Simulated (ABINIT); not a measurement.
# CaS (Oldhamite): G0W0 in ABINIT against the exchange cutoff, part 2 of 2

How does the gap of CaS (Oldhamite) converge in the exchange cutoff?

ABINIT 10.8.3; LDA and many-body steps on it, plane waves. Known limits of the many-body steps: not at the basis limit; coarse k mesh.

So far. Step 2 (Screening, 4×4×4 mesh, 34 bands, screening to 106.1 eV): Local fields lower ε∞ by 14 %. On a Γ-centred mesh this coarse the value itself is usually too large, while a short band sum pulls it down.

The database entry behind the starting cell differs from later determinations by our own check (0.1 to 0.3 % short, probably kX units), so it need not match the best structure at ambient conditions.

### 5. 12 Ha

Level of this step: G0W0 on LDA, plane waves, norm-conserving pseudopotentials (ABINIT).

The self-energy is evaluated for the states that the input lists, and the levels follow from it, in one-shot runs by the linearised quasiparticle equation.

run.abi reads:

```
acell 3*1.0 Angstrom
rprim 
  -0.000000000000 2.843000000000 2.843000000000
  2.843000000000 -0.000000000000 2.843000000000
  2.843000000000 2.843000000000 -0.000000000000
ntypat 2
znucl 20 16
natom 2
typat 1 2
xred 
  0.000000000000 0.000000000000 0.000000000000
  0.500000000000 0.500000000000 0.500000000000
pp_dirpath "pseudos"
pseudos "Ca.upf, S.upf"
ecut 30
ngkpt 4 4 4
nshiftk 1
shiftk 0 0 0
kptopt 1
chksymbreak 0
istwfk *1
occopt 1
irdwfk 1
optdriver 4
nband 34
gwcalctyp 0
ecutsigx 12
symsigma 1
nkptgw 2
kptgw 
  0.0000000000 0.0000000000 0.0000000000
  0.5000000000 0.5000000000 0.0000000000
bdgw 
  6 12
  7 10
ecuteps 3.9
irdscr 1
ppmodel 1
indata_prefix "in"
outdata_prefix "out"
tmpdata_prefix "tmp"
```

Started as:

```sh
> OMP_NUM_THREADS=1 mpirun -n 4 abinit run.abi > log
```

The log of the run:

```text
.Version 10.8.3 of ABINIT. v10.8.2 released Aug 2026.

 Symmetries : space group Fm -3 m (#225); Bravais cF (face-center cubic)
[... echo of the input left out ...]
== DATASET  1 ==================================================================
-   mpi_nproc: 4, omp_nthreads: 1 (-1 if OMP is not activated)

--- !DatasetInfo
iteration_state: {dtset: 1, }
dimensions: {natom: 2, nkpt: 8, mband: 34, nsppol: 1, nspinor: 1, nspden: 1, mpw: 2468, }
cutoff_energies: {ecut:  30.0, pawecutdg:  -1.0, }
[...]
Band     E0 <VxcDFT>   SigX SigC(E0)      Z dSigC/dE  Sig(E)    E-E0       E
[...]
9   6.144 -10.499  -5.383  -3.297   0.820  -0.219  -9.007   1.492   7.636
       10   9.468 -15.088  -7.986  -3.810   0.806  -0.240 -12.433   2.655  12.123

== END DATASET(S) ==============================================================
================================================================================

 -outvars: echo values of variables after computation  --------
           etotal      0.0000000000E+00
            nband          34
             nkpt           8
          spgroup         225
 [... the other variables as echoed above ...]

 Calculation completed.
```

The job ended after 5.3 s (4 MPI ranks of Arm Neoverse N1, shared host; peak memory 0.3 GiB).

This step gave:

* G0W0 gap on the points computed: 4.164 eV
* starting gap on the mesh: 2.141 eV
* k of the valence top: 0, 0, 0
* k of the conduction bottom: 0.5, 0.5, 0
* least direct G0W0 gap on the computed points: 5.085 eV

The gap on the mesh goes from 2.14 eV to 4.16 eV, a correction of +2.02 eV.

### 6. 21 Ha

Edit run.abi of step 5 so:

```diff
@@ -26,3 +26,3 @@
 gwcalctyp 0
-ecutsigx 12
+ecutsigx 21
 symsigma 1
```

The log of the run:

```text
.Version 10.8.3 of ABINIT. v10.8.2 released Aug 2026.

 Symmetries : space group Fm -3 m (#225); Bravais cF (face-center cubic)
[... echo of the input left out ...]
== DATASET  1 ==================================================================
-   mpi_nproc: 4, omp_nthreads: 1 (-1 if OMP is not activated)

--- !DatasetInfo
iteration_state: {dtset: 1, }
dimensions: {natom: 2, nkpt: 8, mband: 34, nsppol: 1, nspinor: 1, nspden: 1, mpw: 2468, }
cutoff_energies: {ecut:  30.0, pawecutdg:  -1.0, }
[...]
Band     E0 <VxcDFT>   SigX SigC(E0)      Z dSigC/dE  Sig(E)    E-E0       E
[...]
9   6.144 -10.499  -5.424  -3.297   0.820  -0.219  -9.041   1.458   7.602
       10   9.468 -15.088  -8.100  -3.810   0.806  -0.240 -12.525   2.563  12.031

== END DATASET(S) ==============================================================
================================================================================

 -outvars: echo values of variables after computation  --------
           etotal      0.0000000000E+00
            nband          34
             nkpt           8
          spgroup         225
 [... the other variables as echoed above ...]

 Calculation completed.
```

The job ended after 5.5 s (4 MPI ranks; peak memory 0.36 GiB; 20 s of CPU time).

This step gave:

```
G0W0 gap on the points computed              : 4.133 eV
starting gap on the mesh                     : 2.141 eV
k of the valence top                         : 0, 0, 0
k of the conduction bottom                   : 0.5, 0.5, 0
least direct G0W0 gap on the computed points : 5.056 eV
```

Against the run before, the gap moves by −0.031 eV.

### 7. 30 Ha

Edit run.abi of step 6 so:

```diff
@@ -26,3 +26,3 @@
 gwcalctyp 0
-ecutsigx 21
+ecutsigx 30
 symsigma 1
```

The log of the run:

```text
.Version 10.8.3 of ABINIT. v10.8.2 released Aug 2026.

 Symmetries : space group Fm -3 m (#225); Bravais cF (face-center cubic)
[... echo of the input left out ...]
== DATASET  1 ==================================================================
-   mpi_nproc: 4, omp_nthreads: 1 (-1 if OMP is not activated)

--- !DatasetInfo
iteration_state: {dtset: 1, }
dimensions: {natom: 2, nkpt: 8, mband: 34, nsppol: 1, nspinor: 1, nspden: 1, mpw: 2468, }
cutoff_energies: {ecut:  30.0, pawecutdg:  -1.0, }
[...]
Band     E0 <VxcDFT>   SigX SigC(E0)      Z dSigC/dE  Sig(E)    E-E0       E
[...]
9   6.144 -10.499  -5.428  -3.297   0.820  -0.219  -9.044   1.455   7.599
       10   9.468 -15.088  -8.111  -3.810   0.806  -0.240 -12.534   2.554  12.022

== END DATASET(S) ==============================================================
================================================================================

 -outvars: echo values of variables after computation  --------
           etotal      0.0000000000E+00
            nband          34
             nkpt           8
          spgroup         225
 [... the other variables as echoed above ...]

 Calculation completed.
```

Run time: 5.6 s. Hardware: 4 MPI ranks; peak memory 0.29 GiB.

Numbers from this step:

```
G0W0 gap on the points computed              : 4.130 eV
starting gap on the mesh                     : 2.141 eV
k of the valence top                         : 0, 0, 0
k of the conduction bottom                   : 0.5, 0.5, 0
least direct G0W0 gap on the computed points : 5.053 eV
```

Against the run before, the gap moves by −0.003 eV.

### 8. Side by side

Times are wall times on 4 MPI ranks of Arm Neoverse N1, shared host, good to a factor of about two. A run's time includes the screening step that it read.

```
  run   mesh  bands  screening cutoff (eV)  DFT gap (eV)  gap on the mesh (eV)  direct (eV)  ε∞ used  time
 3 Ha  4×4×4     34                  106.1         2.141                 4.412        5.318     5.43  16 s
 6 Ha  4×4×4     34                  106.1         2.141                 4.303        5.206     5.43  17 s
12 Ha  4×4×4     34                  106.1         2.141                 4.164        5.085     5.43  17 s
21 Ha  4×4×4     34                  106.1         2.141                 4.133        5.056     5.43  17 s
30 Ha  4×4×4     34                  106.1         2.141                 4.130        5.053     5.43  17 s
```

### 9. Outcome

| Item | Value |
| --- | --- |
| 3 Ha | 4.412 eV |
| 6 Ha | 4.303 eV |
| 12 Ha | 4.164 eV |
| 21 Ha | 4.133 eV |
| 30 Ha | 4.130 eV |
| known limits | not at the basis limit; coarse k mesh |

In words: The setting moved: exchange cutoff. From 3 Ha to 30 Ha the gap moves by −0.28 eV. It holds to 0.03 eV from 21 Ha on. Bands and screening cutoff are coupled, so a series along one setting does not show full convergence. Below the screening cutoff the correlation part is cut too. Bands and cutoff are finite, so the gap is not at the basis limit. The miss can reach some tenths of an eV and take either sign; the mesh is an error of its own. In the G0W0 runs levels were corrected at 2 k points alone, so a gap called «on the mesh» is the least over those, and an edge elsewhere would be missed. The 4×4×4 mesh is coarse for this cell, which bears on the long-range parts of exchange and screening.

[Paths, hosts, dates, memory and timing lines, banners, echoed tables and standing remarks are left out of the program output.]

[Logs are printed without paths, hosts, clocks, repeated set-up lines and the standing remarks that a program may print on its own settings, such as how far it seeks lower states.]

[Runs of the session that timed out or met a known fault of the program may be left out.]

[Hosts, paths, dates, database ids (printed as entryN), source tags and the programs' standing remarks are cut or masked in the printed files.]

[G0W0 gaps are taken among the corrected bands and points alone; a level outside them can change the order at an edge.]

[Where the unnamed code stands beside ABINIT at settings called matched, ABINIT's density can come from a denser mesh and the files from another edition; pairs whose starting gaps differed by over 0.03 eV were left out, so agreement reads better than it is.]
